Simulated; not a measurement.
**Ab initio melt-quench of GaGeTe5 (119 atoms)**

Wanted: the structure of GaGeTe5 (119 atoms) in the melt and after a fast quench.

Main program and level: unnamed code; Kohn-Sham DFT, PBE+D3(BJ), PAW (set soft_2, large core), plane waves.

**What experiment says.** The Ge-Te bond length in melt-quenched Ge14.3Ga14.3Te71.4 glass was obtained from a joint fit to diffraction and EXAFS data (“Short range order and topology of GexGaxTe100-2x glasses”, 2020, arxiv:2003.00772): nearest Ge–Te distance 2.6 Å; nearest Ga–Te distance 2.625 Å; nearest Te–Te distance 2.77 Å (by ND+XRD+EXAFS with RMC).

## (1) The structure

The cell holds 119 atoms: 17 Ga, 17 Ge and 85 Te. Cell: a = 15.833 Å, b = 15.833 Å, c = 15.833 Å, α = 90.0°, β = 90.0°, γ = 90.0°. 119 atoms (17 Ga, 17 Ge, 85 Te) packed at random in a cube at 5.55 g/cm³ and pushed apart as soft spheres; a start for melting by ab initio MD, not an equilibrated structure.

What the set-up can't give: The electron count is odd and the run has no spin polarisation, so levels at the top are partly filled by construction. The Brillouin zone is sampled at Γ only, in a cell whose shortest periodic width is 16 Å. The levels lack spin–orbit coupling, which is large for the heavy elements here.

## (2) Single point at the start

The forces at the start show how far the geometry lies from a minimum of this functional.

File input.yaml:

```yaml
crystal:
  lattice:
    - [15.8331, 0.0, 0.0]
    - [0.0, 15.8331, 0.0]
    - [0.0, 0.0, 15.8331]
  atoms:
    - { symbol: Ga, position: [0.63743, 0.346, 0.97536] }
    - { symbol: Ga, position: [0.7647, 0.26478, 0.07683] }
    - { symbol: Ga, position: [0.03157, 0.50729, 0.4462] }
    - { symbol: Ga, position: [0.43973, 0.24877, 0.94138] }
    [... 109 atom lines left out ...]
    - { symbol: Te, position: [0.42559, 0.46831, 0.92806] }
    - { symbol: Te, position: [0.6797, 0.54593, 0.03854] }
    - { symbol: Te, position: [0.09452, 0.95395, 0.35885] }
    - { symbol: Te, position: [0.13155, 0.79847, 0.82642] }
    - { symbol: Te, position: [0.30101, 0.33999, 0.44306] }
    - { symbol: Te, position: [0.53762, 0.36363, 0.35922] }
kpoints:
  mp_grid: { grid: [1, 1, 1] }
hamiltonian:
  xc: pbe
  pseudopotentials: { kind: paw, core: large }
  dispersion: d3bj
scf:
  occupations: { method: fermi_dirac, width: 0.121 }
output:
  forces: true
```

Command:

```console
> dft run input.yaml --threads 32 --pin off --max-ram 143360MiB --backend cuda --events-out ev --progress --plain --runs-dir out
```

Run time: 2.3 s. Hardware: 1 × NVIDIA GB200 with 32 threads of Arm Neoverse V2, shared host; peak memory 2 GiB; 6.5 s of CPU time.

That memory is the host's; the program planned up to 9 GiB on the GPU. Forces of this run were stored rounded, and per-atom blocks of the log weren't kept.

The program notes that potentials were chosen by core size and the dispersion model switches parameters near this geometry.

Read from the output:

| Quantity | Value |
| --- | --- |
| free energy | -557648.4882 eV |
| free energy per atom | -4686.1218 eV/atom |
| SCF cycles | 10 |
| r.m.s. force component | 0.8435 eV/Å |
| longest force | 3.88 eV/Å |
| Fermi energy | 5.545 eV |

The r.m.s. force component of 0.84 eV/Å sets the starting point.

Length of the force by element:

```csv
element,coordination,atoms,mean length of the force (eV/Å),spread,least,most
Ga,all,17,0.987,0.590,0.155,1.92
Ge,all,17,0.945,0.590,0.251,2.70
Te,all,85,1.36,0.791,0.194,3.88
```

## (3) Melting at 1400 K

The random start is held at a high temperature, to make it forget its packing.

input.yaml, as its differences from that of step 2:

```diff
@@ -17 +17,8 @@
   forces: true
+md:
+  timestep: 3
+  n_steps: 350
+  ensemble: nvt_langevin
+  temperature: 1400
+  initial_velocities: maxwell_boltzmann
+  seed: 5576
```

It took 4.5 min on 1 × NVIDIA GB200 with 32 threads; peak memory 2 GiB.

That memory is the host's.

The program notes that it switched symmetry off.

The trajectory, sampled:

```csv
time (fs),T (K),potential (meV/atom)
0.0,1388,0.0
72.0,1651,-95.4
144.0,1574,-91.0
210.0,1452,-127.2
276.0,1415,-127.8
348.0,1480,-132.5
420.0,1389,-145.6
492.0,1262,-154.0
564.0,1335,-173.3
630.0,1411,-171.3
696.0,1381,-157.7
768.0,1444,-165.7
840.0,1385,-159.5
912.0,1441,-157.1
984.0,1407,-173.7
1050.0,1392,-167.7
```

Mean square displacement from the first frame to the last: Ga 3.4 Å², Ge 3.4 Å², Te 2.6 Å².

Table of mean square displacement by time lag:

```csv
time lag (fs),Ga (Å²),Ge (Å²),Te (Å²)
3,4.6e-4,4.1e-4,2.5e-4
24,0.0275,0.0244,0.0149
45,0.0878,0.0776,0.0480
66,0.169,0.149,0.0939
111,0.367,0.323,0.214
132,0.459,0.403,0.273
153,0.549,0.480,0.333
177,0.648,0.562,0.400
198,0.732,0.631,0.460
219,0.813,0.698,0.519
240,0.891,0.762,0.578
285,1.05,0.884,0.704
306,1.11,0.937,0.763
327,1.18,0.991,0.821
351,1.24,1.06,0.886
372,1.30,1.11,0.941
393,1.35,1.17,0.994
414,1.40,1.23,1.05
459,1.52,1.37,1.15
480,1.56,1.43,1.20
501,1.60,1.50,1.25
525,1.65,1.57,1.30
```

From 281 steps of 3.0 fs, resolution about 40 cm-1. Vibrational density of states against wavenumber; read off at these points; values in 1e-3 per cm⁻¹:

| wavenumber (cm⁻¹) | Ga | Ge | Te |
| --- | --- | --- | --- |
| 0 | 0.51 | 0.429 | 3.91 |
| 40 | 0.565 | 0.462 | 4.21 |
| 79 | 0.631 | 0.538 | 3.57 |
| 99 | 0.644 | 0.547 | 3.14 |
| 119 | 0.603 | 0.525 | 2.71 |
| 158 | 0.473 | 0.455 | 1.76 |
| 198 | 0.29 | 0.331 | 1.08 |
| 237 | 0.181 | 0.17 | 0.561 |
| 277 | 0.14 | 0.0944 | 0.346 |
| 316 | 0.0864 | 0.0542 | 0.28 |
| 356 | 0.0574 | 0.0423 | 0.254 |
| 396 | 0.0404 | 0.0375 | 0.19 |
| 435 | 0.0301 | 0.0289 | 0.138 |
| 475 | 0.0284 | 0.019 | 0.115 |
| 514 | 0.0171 | 0.0157 | 0.1 |
| 554 | 0.0147 | 0.0149 | 0.0855 |
| 594 | 0.0163 | 0.0148 | 0.0666 |
| 633 | 0.0149 | 0.0129 | 0.058 |
| 673 | 0.0138 | 0.0127 | 0.0527 |
| 712 | 0.00844 | 0.0103 | 0.0498 |
| 772 | 0.00834 | 0.00982 | 0.0416 |
| 811 | 0.00723 | 0.00956 | 0.036 |
| 851 | 0.00693 | 0.00708 | 0.037 |
| 890 | 0.00571 | 0.00608 | 0.0284 |
| 930 | 0.00503 | 0.00558 | 0.0274 |
| 969 | 0.00535 | 0.00593 | 0.0262 |
| 1009 | 0.00379 | 0.00578 | 0.0233 |
| 1049 | 0.0052 | 0.00471 | 0.0239 |
| 1088 | 0.00532 | 0.00365 | 0.0208 |
| 1128 | 0.00407 | 0.00395 | 0.0199 |
| 1167 | 0.00355 | 0.00454 | 0.0179 |
| 1207 | 0.00377 | 0.00341 | 0.0175 |
| 1246 | 0.00432 | 0.00268 | 0.0168 |
| 1286 | 0.00412 | 0.00297 | 0.0157 |
| 1326 | 0.00309 | 0.00285 | 0.0159 |
| 1365 | 0.00241 | 0.00267 | 0.0134 |
| 1405 | 0.0025 | 0.00269 | 0.0122 |
| 1444 | 0.00188 | 0.00264 | 0.0124 |
| 1484 | 0.00243 | 0.00237 | 0.0117 |

Over the second half of 1050 fs the temperature averages 1389 K with swings of 68 K r.m.s. From first frame to last Ge has the largest mean square displacement, 3.4 Å² at the end; the farthest move is 3.75 Å. By the end of the lags followed (0.53 ps), the least mobile element has a mean square displacement of 1.3 Å², too little over such short lags to show that the memory of the start is lost. The vibrational density of states (Ga) has its highest peak at 98.9 cm⁻¹. The Langevin noise broadens this spectrum and gives it a smooth tail at high frequency. The run spans 1.05 ps, too short for its means to be equilibrium values.

## (4) Liquid at 1050 K

The hot cell is sampled with a Nosé–Hoover thermostat, which disturbs diffusion little, and with stress on.

File input.yaml:

```yaml
crystal:
  lattice:
    - [15.8331, 0.0, 0.0]
    - [0.0, 15.8331, 0.0]
    - [0.0, 0.0, 15.8331]
  atoms:
    - { symbol: Ga, position: [0.67867, 0.34693, 0.98213] }
    - { symbol: Ga, position: [0.79772, 0.33774, 0.09583] }
    - { symbol: Ga, position: [0.03756, 0.56708, 0.50289] }
    - { symbol: Ga, position: [0.43497, 0.27291, 0.95251] }
    [... 109 atom lines left out ...]
    - { symbol: Te, position: [0.4546, 0.50487, 0.91076] }
    - { symbol: Te, position: [0.60204, 0.50981, 0.07189] }
    - { symbol: Te, position: [0.01591, 0.98127, 0.32017] }
    - { symbol: Te, position: [0.19396, 0.78888, 0.81983] }
    - { symbol: Te, position: [0.23908, 0.26291, 0.44542] }
    - { symbol: Te, position: [0.55597, 0.23338, 0.37504] }
kpoints:
  mp_grid: { grid: [1, 1, 1] }
hamiltonian:
  xc: pbe
  pseudopotentials: { kind: paw, core: large }
  dispersion: d3bj
scf:
  occupations: { method: fermi_dirac, width: 0.09 }
output:
  forces: true
  stress: true
md:
  timestep: 3
  n_steps: 390
  ensemble: nvt_nose_hoover
  temperature: 1050
  initial_velocities: maxwell_boltzmann
  seed: 4068
```

Wall time 4.6 min (1 × NVIDIA GB200 with 32 threads); peak memory 2.1 GiB; 21 min of CPU time.

That memory is the host's.

The program notes that the SCF threshold is loose for the stress.

Rows from the run:

```csv
time (fs),T (K),potential (meV/atom),conserved (meV/atom)
0.0,1050,0.0,0.00
84.0,1130,-17.2,-0.02
156.0,1063,-29.8,-0.03
234.0,1135,-50.4,-0.05
312.0,965,-38.1,-0.04
384.0,1116,-58.2,-0.06
468.0,964,-46.2,-0.03
552.0,1009,-59.8,-0.05
624.0,891,-48.5,-0.06
702.0,1115,-59.0,-0.06
780.0,1135,-48.0,-0.04
852.0,1142,-49.7,-0.04
936.0,1109,-61.4,-0.06
1020.0,963,-56.0,-0.06
1092.0,971,-53.2,-0.06
1170.0,1023,-47.8,-0.04
```

Mean square displacement from the first frame to the last: Ga 6.0 Å², Ge 4.2 Å², Te 4.0 Å².

Mean square displacement against time lag:

| time lag (fs) | Ga (Å²) | Ge (Å²) | Te (Å²) |
| --- | --- | --- | --- |
| 3 | 3.0e-4 | 3.3e-4 | 1.9e-4 |
| 27 | 0.0238 | 0.0262 | 0.0148 |
| 51 | 0.0787 | 0.0879 | 0.0512 |
| 75 | 0.152 | 0.173 | 0.106 |
| 99 | 0.233 | 0.269 | 0.173 |
| 123 | 0.313 | 0.365 | 0.250 |
| 147 | 0.394 | 0.456 | 0.332 |
| 171 | 0.478 | 0.542 | 0.418 |
| 195 | 0.571 | 0.625 | 0.506 |
| 219 | 0.674 | 0.708 | 0.596 |
| 243 | 0.788 | 0.797 | 0.688 |
| 267 | 0.908 | 0.892 | 0.781 |
| 294 | 1.05 | 1.01 | 0.888 |
| 318 | 1.17 | 1.11 | 0.985 |
| 342 | 1.29 | 1.21 | 1.08 |
| 366 | 1.41 | 1.31 | 1.18 |
| 390 | 1.53 | 1.41 | 1.29 |
| 414 | 1.66 | 1.49 | 1.39 |
| 438 | 1.79 | 1.58 | 1.49 |
| 462 | 1.93 | 1.66 | 1.59 |
| 486 | 2.07 | 1.75 | 1.68 |
| 510 | 2.22 | 1.84 | 1.78 |
| 534 | 2.38 | 1.93 | 1.87 |
| 558 | 2.53 | 2.02 | 1.96 |
| 585 | 2.71 | 2.12 | 2.07 |

From 313 steps of 3.0 fs, resolution about 36 cm-1. Vibrational density of states against wavenumber; read off at these points; values in 1e-3 per cm⁻¹:

| wavenumber (cm⁻¹) | Ga | Ge | Te |
| --- | --- | --- | --- |
| 0 | 1.21 | 0.822 | 8.37 |
| 36 | 0.705 | 0.881 | 6.67 |
| 89 | 0.379 | 0.949 | 3.37 |
| 124 | 0.502 | 0.906 | 2.33 |
| 142 | 0.57 | 0.718 | 1.63 |
| 160 | 0.559 | 0.492 | 1.01 |
| 195 | 0.273 | 0.148 | 0.32 |
| 249 | 0.0638 | 0.034 | 0.102 |
| 284 | 0.0216 | 0.0189 | 0.0384 |
| 320 | 0.0105 | 0.00905 | 0.0176 |
| 355 | 0.00605 | 0.00455 | 0.00939 |
| 408 | 0.00179 | 0.00124 | 0.00296 |
| 444 | 7.9e-4 | 9.4e-4 | 0.0015 |
| 480 | 3.9e-4 | 4.3e-4 | 7.8e-4 |
| 533 | 1.3e-4 | 1.2e-4 | 2.7e-4 |
| 568 | 6.0e-5 | 8.5e-5 | 1.3e-4 |
| 604 | 3.1e-5 | 5.3e-5 | 7.8e-5 |
| 639 | 2.0e-5 | 2.8e-5 | 3.9e-5 |
| 693 | 8.1e-6 | 9.9e-6 | 1.4e-5 |
| 728 | 5.1e-6 | 3.7e-6 | 0 |
| 764 | 2.3e-6 | 2.3e-6 | 0 |
| 799 | 1.6e-6 | 1.7e-6 | 0 |
| 853 | 0 | 1.1e-6 | 0 |
| 888 | 0 | 0 | 0 |
| 924 | 0 | 0 | 0 |
| 959 | 0 | 0 | 0 |
| 1012 | 0 | 0 | 0 |
| 1048 | 0 | 0 | 0 |
| 1084 | 0 | 0 | 0 |
| 1137 | 0 | 0 | 0 |
| 1172 | 0 | 0 | 0 |
| 1208 | 0 | 0 | 0 |
| 1243 | 0 | 0 | 0 |
| 1297 | 0 | 0 | 0 |
| 1332 | 0 | 0 | 0 |
| 1368 | 0 | 0 | 0 |
| 1403 | 0 | 0 | 0 |
| 1456 | 0 | 0 | 0 |
| 1492 | 0 | 0 | 0 |

Over the second half of 1170 fs the temperature averages 1029 K with swings of 90 K r.m.s. The conserved energy stays within 0.07 meV/atom. From first frame to last Ga has the largest mean square displacement, 6.0 Å² at the end; the farthest move is 4.22 Å. By the end of the lags followed (0.58 ps), the least mobile element has a mean square displacement of 2.1 Å², too little over such short lags to show that the memory of the start is lost. The slope of the later half of the mean square displacement gives diffusion coefficients of about 9.5e-5 cm²/s (Ga); over so short a run these are rough. The vibrational density of states (Ga) has a distinct peak at 142 cm⁻¹. The curve stands higher still at 0 cm⁻¹, with no distinct peak there. The run spans 1.17 ps, too short for its means to be equilibrium values.

## (5) Distances and neighbours late in the run

The g(r) is a mean over the second half.

Density 5.55 g/cm³, 33.35 Å³ an atom.

Mean of 14 frames. Pair distribution functions g(r), in bins of 0.2 Å:

```
r (Å)  total  Te-Te  Te-Ga  Te-Ge  Ga-Ga  Ga-Ge  Ge-Ge
 2.40   0.10   0.00   0.22   0.12   1.31   0.07   0.13
 2.60   0.98   0.18   2.52   1.36   2.09   0.46   2.04
 2.80   1.73   0.94   3.09   2.66   0.82   0.53   1.90
 3.00   1.52   1.19   1.81   2.45   0.44   0.69   0.77
 3.20   1.20   1.22   0.87   1.66   0.23   0.73   0.92
 3.40   1.06   1.14   0.91   1.11   0.34   0.74   1.55
 3.60   1.02   1.19   0.78   0.86   0.67   0.85   1.32
 3.80   1.11   1.29   0.83   1.04   0.97   0.81   0.87
 4.00   1.11   1.36   0.78   0.84   1.36   0.61   1.61
 4.20   1.12   1.27   1.04   0.88   1.38   1.02   0.67
 4.40   1.08   1.19   0.99   0.87   1.33   1.09   0.89
 4.60   1.03   1.11   0.91   0.89   1.29   1.23   1.11
 4.80   1.02   1.04   0.88   1.02   1.71   1.22   0.72
 5.00   0.91   0.91   0.84   0.91   1.53   0.97   1.07
 5.20   0.79   0.77   0.85   0.68   1.35   0.94   0.81
 5.40   0.79   0.74   0.83   0.71   1.58   0.87   1.44
 5.60   0.90   0.82   0.97   0.98   1.25   0.95   1.03
 5.80   0.94   0.90   0.98   1.00   0.96   1.12   0.79
 6.00   1.08   1.06   1.14   1.10   0.94   1.19   0.91
 6.20   1.10   1.16   1.05   1.06   0.75   1.23   0.90
 6.40   1.06   1.04   1.10   1.09   0.57   1.37   0.65
 6.60   1.07   1.08   1.04   1.16   0.51   1.10   0.84
 6.80   1.00   0.99   1.03   1.02   0.59   1.03   0.95
 7.00   1.00   0.98   0.95   1.09   0.72   1.25   0.69
 7.20   1.02   0.97   1.03   1.10   0.73   1.07   1.18
 7.40   1.01   1.01   1.02   1.03   0.71   0.99   0.88
 7.60   1.02   1.03   1.09   0.98   0.72   1.05   0.88
 7.80   0.99   1.02   1.06   0.94   0.62   0.86   0.90
```

## (6) Quench from 1050 to 300 K

The set temperature is lowered linearly, to freeze the liquid.

File input.yaml:

```yaml
crystal:
  lattice:
    - [15.8331, 0.0, 0.0]
    - [0.0, 15.8331, 0.0]
    - [0.0, 0.0, 15.8331]
  atoms:
    - { symbol: Ga, position: [0.71605, 0.27793, 0.9181] }
    - { symbol: Ga, position: [0.84123, 0.33358, 0.11403] }
    - { symbol: Ga, position: [0.05911, 0.57204, 0.52851] }
    - { symbol: Ga, position: [0.48322, 0.18789, 0.0184] }
    [... 109 atom lines left out ...]
    - { symbol: Te, position: [0.42031, 0.37815, 0.82914] }
    - { symbol: Te, position: [0.75044, 0.41974, 0.00888] }
    - { symbol: Te, position: [0.11431, 0.02747, 0.33852] }
    - { symbol: Te, position: [0.07464, 0.72074, 0.70613] }
    - { symbol: Te, position: [0.17867, 0.32956, 0.47943] }
    - { symbol: Te, position: [0.4385, 0.34235, 0.50255] }
kpoints:
  mp_grid: { grid: [1, 1, 1] }
hamiltonian:
  xc: pbe
  pseudopotentials: { kind: paw, core: large }
  dispersion: d3bj
scf:
  occupations: { method: fermi_dirac, width: 0.09 }
output:
  forces: true
md:
  timestep: 3
  n_steps: 1240
  ensemble: nvt_langevin
  temperature: 1050
  initial_velocities: maxwell_boltzmann
  seed: 6105
  temperature_schedule: [{ n_steps: 1240, end_temperature: 300.0 }]
```

Run time: 15 min. Hardware: 1 × NVIDIA GB200 with 32 threads; peak memory 2 GiB; 59 min of CPU time.

That memory is the host's.

The trajectory, sampled:

| time (fs) | T (K) | potential (meV/atom) |
| --- | --- | --- |
| 0.0 | 1041 | 0.0 |
| 273.0 | 1019 | -2.9 |
| 507.0 | 1016 | -27.0 |
| 744.0 | 984 | -20.3 |
| 1014.0 | 860 | -35.1 |
| 1248.0 | 910 | -40.8 |
| 1488.0 | 779 | -45.6 |
| 1755.0 | 700 | -57.2 |
| 1989.0 | 698 | -71.5 |
| 2232.0 | 554 | -78.0 |
| 2496.0 | 536 | -72.1 |
| 2730.0 | 491 | -86.2 |
| 2976.0 | 475 | -103.6 |
| 3237.0 | 424 | -119.7 |
| 3471.0 | 382 | -131.9 |
| 3720.0 | 317 | -139.9 |

Mean square displacement at the end: Ga 2.6 Å², Ge 2.2 Å², Te 1.9 Å².

Potential energy along the quench, in blocks of steps:

| from (ps) | to (ps) | mean T (K) | potential energy (meV/atom, from the first step) |
| --- | --- | --- | --- |
| 0.00 | 0.27 | 1054 | -3.0 |
| 0.31 | 0.58 | 1005 | -15.9 |
| 0.62 | 0.86 | 937 | -19.9 |
| 0.90 | 1.13 | 882 | -35.5 |
| 1.17 | 1.40 | 809 | -41.8 |
| 1.44 | 1.64 | 738 | -45.1 |
| 1.68 | 1.91 | 670 | -57.1 |
| 1.95 | 2.18 | 659 | -73.6 |
| 2.22 | 2.42 | 611 | -77.5 |
| 2.46 | 2.69 | 551 | -76.0 |
| 2.73 | 2.96 | 508 | -96.1 |
| 2.98 | 3.20 | 447 | -113.0 |
| 3.24 | 3.47 | 373 | -124.0 |
| 3.51 | 3.72 | 328 | -136.6 |

The set temperature runs from 1050 K to 300 K at 202 K/ps. The potential energy falls by 134 meV/atom from the first block (1054 K) to the last (328 K); harmonic vibrations alone would give 94 meV/atom, and the rest comes from structural change and anharmonicity.

## (7) Held at 300 K

A hold at room temperature samples the structure of the quenched cell.

File input.yaml:

```yaml
crystal:
  lattice:
    - [15.8331, 0.0, 0.0]
    - [0.0, 15.8331, 0.0]
    - [0.0, 0.0, 15.8331]
  atoms:
    - { symbol: Ga, position: [0.76395, 0.33211, 0.89519] }
    - { symbol: Ga, position: [0.78724, 0.28731, 0.12068] }
    - { symbol: Ga, position: [0.07192, 0.61039, 0.4522] }
    - { symbol: Ga, position: [0.40907, 0.16275, 0.94399] }
    [... 109 atom lines left out ...]
    - { symbol: Te, position: [0.34698, 0.46621, 0.88504] }
    - { symbol: Te, position: [0.77323, 0.43594, 0.02204] }
    - { symbol: Te, position: [0.06898, 0.04135, 0.25409] }
    - { symbol: Te, position: [0.09899, 0.71441, 0.69646] }
    - { symbol: Te, position: [0.29887, 0.3101, 0.50089] }
    - { symbol: Te, position: [0.48377, 0.28523, 0.44159] }
kpoints:
  mp_grid: { grid: [1, 1, 1] }
hamiltonian:
  xc: pbe
  pseudopotentials: { kind: paw, core: large }
  dispersion: d3bj
scf:
  occupations: { method: fermi_dirac, width: 0.05 }
output:
  forces: true
md:
  timestep: 3
  n_steps: 650
  ensemble: nvt_nose_hoover
  temperature: 300
  initial_velocities: maxwell_boltzmann
  seed: 8730
```

Wall time 6.8 min (1 × NVIDIA GB200 with 32 threads); peak memory 2 GiB; 28 min of CPU time.

That memory is the host's.

The trajectory, sampled:

| time (fs) | T (K) | potential (meV/atom) | conserved (meV/atom) |
| --- | --- | --- | --- |
| 0.0 | 300 | 0.0 | 0.00 |
| 126.0 | 327 | -5.4 | 0.00 |
| 273.0 | 284 | -10.8 | -0.01 |
| 390.0 | 302 | -11.4 | 0.00 |
| 525.0 | 327 | -14.1 | -0.01 |
| 651.0 | 300 | -18.3 | -0.01 |
| 780.0 | 278 | -16.9 | -0.01 |
| 903.0 | 308 | -18.4 | 0.00 |
| 1050.0 | 306 | -17.9 | -0.01 |
| 1170.0 | 296 | -17.5 | -0.01 |
| 1302.0 | 291 | -23.2 | -0.01 |
| 1428.0 | 266 | -25.4 | -0.01 |
| 1560.0 | 334 | -30.4 | -0.01 |
| 1680.0 | 295 | -29.5 | -0.01 |
| 1827.0 | 292 | -38.5 | -0.02 |
| 1950.0 | 281 | -41.4 | -0.02 |

Mean square displacement from the first frame to the last: Ga 0.78 Å², Ge 0.85 Å², Te 0.82 Å².

The mean square displacement by time lag:

```csv
time lag (fs),Ga (Å²),Ge (Å²),Te (Å²)
3,8.8e-5,9.0e-5,5.3e-5
42,0.0155,0.0164,0.0100
84,0.0470,0.0536,0.0360
123,0.0725,0.0893,0.0671
204,0.125,0.152,0.132
246,0.158,0.186,0.163
285,0.184,0.219,0.190
327,0.202,0.253,0.218
366,0.216,0.278,0.241
408,0.231,0.300,0.264
447,0.244,0.317,0.284
528,0.264,0.341,0.322
570,0.277,0.348,0.342
609,0.292,0.355,0.360
651,0.306,0.363,0.380
690,0.317,0.371,0.398
732,0.328,0.381,0.417
771,0.339,0.391,0.433
852,0.358,0.409,0.461
894,0.369,0.419,0.472
933,0.382,0.431,0.481
975,0.396,0.443,0.491
```

The vibrational density of states has structure finer than the step of the table below, so its rows give means over 50 cm⁻¹, whole bins alone (the curve runs from 0 to 1494 cm⁻¹). Peaks (cm⁻¹: height): Ga 53.4: 0.786, 181.4: 1.18; Ge 42.7: 0.908, 138.7: 0.849; Te 53.4: 6.57.

From 521 steps of 3.0 fs, resolution about 21 cm-1. Table of vibrational density of states by wavenumber; means over each step; values in 1e-3 per cm⁻¹:

```csv
wavenumber (cm⁻¹),Ga,Ge,Te
50,0.683,0.776,6.09
100,0.360,0.631,3.82
150,0.686,0.771,1.85
200,0.709,0.295,0.443
250,0.0986,0.0688,0.0443
300,0.0110,0.00839,0.0109
350,0.00567,0.00228,0.00405
400,0.00225,9.1e-4,0.00137
450,5.2e-4,3.9e-4,2.3e-4
500,1.0e-4,9.1e-5,6.5e-5
```

Over the second half of 1950 fs the temperature averages 296 K with swings of 17 K r.m.s. The conserved energy stays within 0.02 meV/atom. From first frame to last Ge has the largest mean square displacement, 0.85 Å² at the end; the farthest move is 2.77 Å. The most distinct maxima of the vibrational density of states (Ga) lie at 53 and 181 cm⁻¹, the highest at 181 cm⁻¹. The run spans 1.95 ps, short against slow rearrangements.

(Continued in part 2 of 2.)

[Logs are printed without paths, hosts, clocks, repeated set-up lines and the standing remarks that a program may print on its own settings, such as how far it seeks lower states.]

[Hosts, paths, dates, database ids (printed as entryN), source tags and the programs' standing remarks are cut or masked in the printed files.]
